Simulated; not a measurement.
## GaN (F-43m): gap on mesh against volume, fitted and tested on a withheld row

System: GaN (F-43m), 1 N and 1 Ga in the cell. From the study “Phonons of GaN (F-43m) against volume”.

Method: DFT PBE, scalar-relativistic, plane waves, PAW; PAW set soft_1. Settings shared by all rows: cutoff 420 eV. Only the zone centre was solved, so an instability at another wavevector cannot show here.

Each row is one cell with its response, relaxed at fixed volume as far as symmetry leaves anything free; energies are extrapolated to zero smearing, and E0 is that at rest; shape and atoms are relaxed in each cell where symmetry leaves them free.

Computed values, one withheld:

| volume (Å³/atom) | gap on mesh (eV) |
| --- | --- |
| 10.589 | 2.215 |
| 10.824 | 2.075 |
| 11.06 | ? |
| 11.295 | 1.803 |
| 11.53 | 1.670 |
| 11.648 | 1.606 |
| 11.765 | 1.541 |
| 12.001 | 1.415 |
| 12.236 | 1.292 |
| 12.471 | 1.171 |

Q: What gap on mesh should the row at volume = 11.06 Å³/atom hold? Fit a suitable law to the other rows.

**Law.** While the same band edges bound the gap, it moves smoothly with the deformation; a parabola in u = ln(V/11.648) holds the slope and its change. In symbols, E_g = c0 + c1 u + c2 u², with gap on mesh in eV.

**Fit.** Least squares on 9 rows gives c0 = 1.60558, c1 = -6.38051 and c2 = 0.18007.

| volume (Å³/atom) | u | computed | fit | computed − fit |
| --- | --- | --- | --- | --- |
| 10.589 | -0.095319 | 2.215 | 2.2154 | -0.0004 |
| 10.824 | -0.073369 | 2.075 | 2.0747 | 0.0003 |
| 11.295 | -0.030774 | 1.803 | 1.8021 | 0.0009 |
| 11.53 | -0.010182 | 1.670 | 1.6706 | -0.0006 |
| 11.648 | 0 | 1.606 | 1.6056 | 0.0004 |
| 11.765 | 0.0099945 | 1.541 | 1.5418 | -0.0008 |
| 12.001 | 0.029855 | 1.415 | 1.4152 | -0.0002 |
| 12.236 | 0.049248 | 1.292 | 1.2918 | 0.0002 |
| 12.471 | 0.068271 | 1.171 | 1.1708 | 0.0002 |

The slope at u = 0 is -6.38 eV per unit of ln V, the volume deformation potential of the gap.

**Prediction.** At volume = 11.06 Å³/atom, u = -0.051799, so the law predicts 1.9366 eV. The computed value is 1.937 eV, within one unit of its last digit of the prediction. The row lies between fitted rows, so this is an interpolation. The miss is of the size of the rounding of the printed values.

Wall times in the study that this comes from, which may hold more runs than are used here (PBE, GaN, 2 atoms, cutoff 420 eV), all on 4 threads of Arm Neoverse V1, shared host:

| run | k-mesh | runs | wall time |
| --- | --- | --- | --- |
| cell relaxation | 10×10×10 | 1 | 4.3 s |
| cell relaxation | 16×16×16 | 1 | 3.3 s |
| DFPT phonons and Raman tensors | 16×16×16 | 1 | 3.2 min |
| SCF | 16×16×16 | 9 | 1.3 to 1.4 s each |
| DFPT phonons | 16×16×16 | 9 | 46 to 47 s each |

[Hosts, paths, dates, database ids (printed as entryN), source tags and the programs' standing remarks are cut or masked in the printed files.]
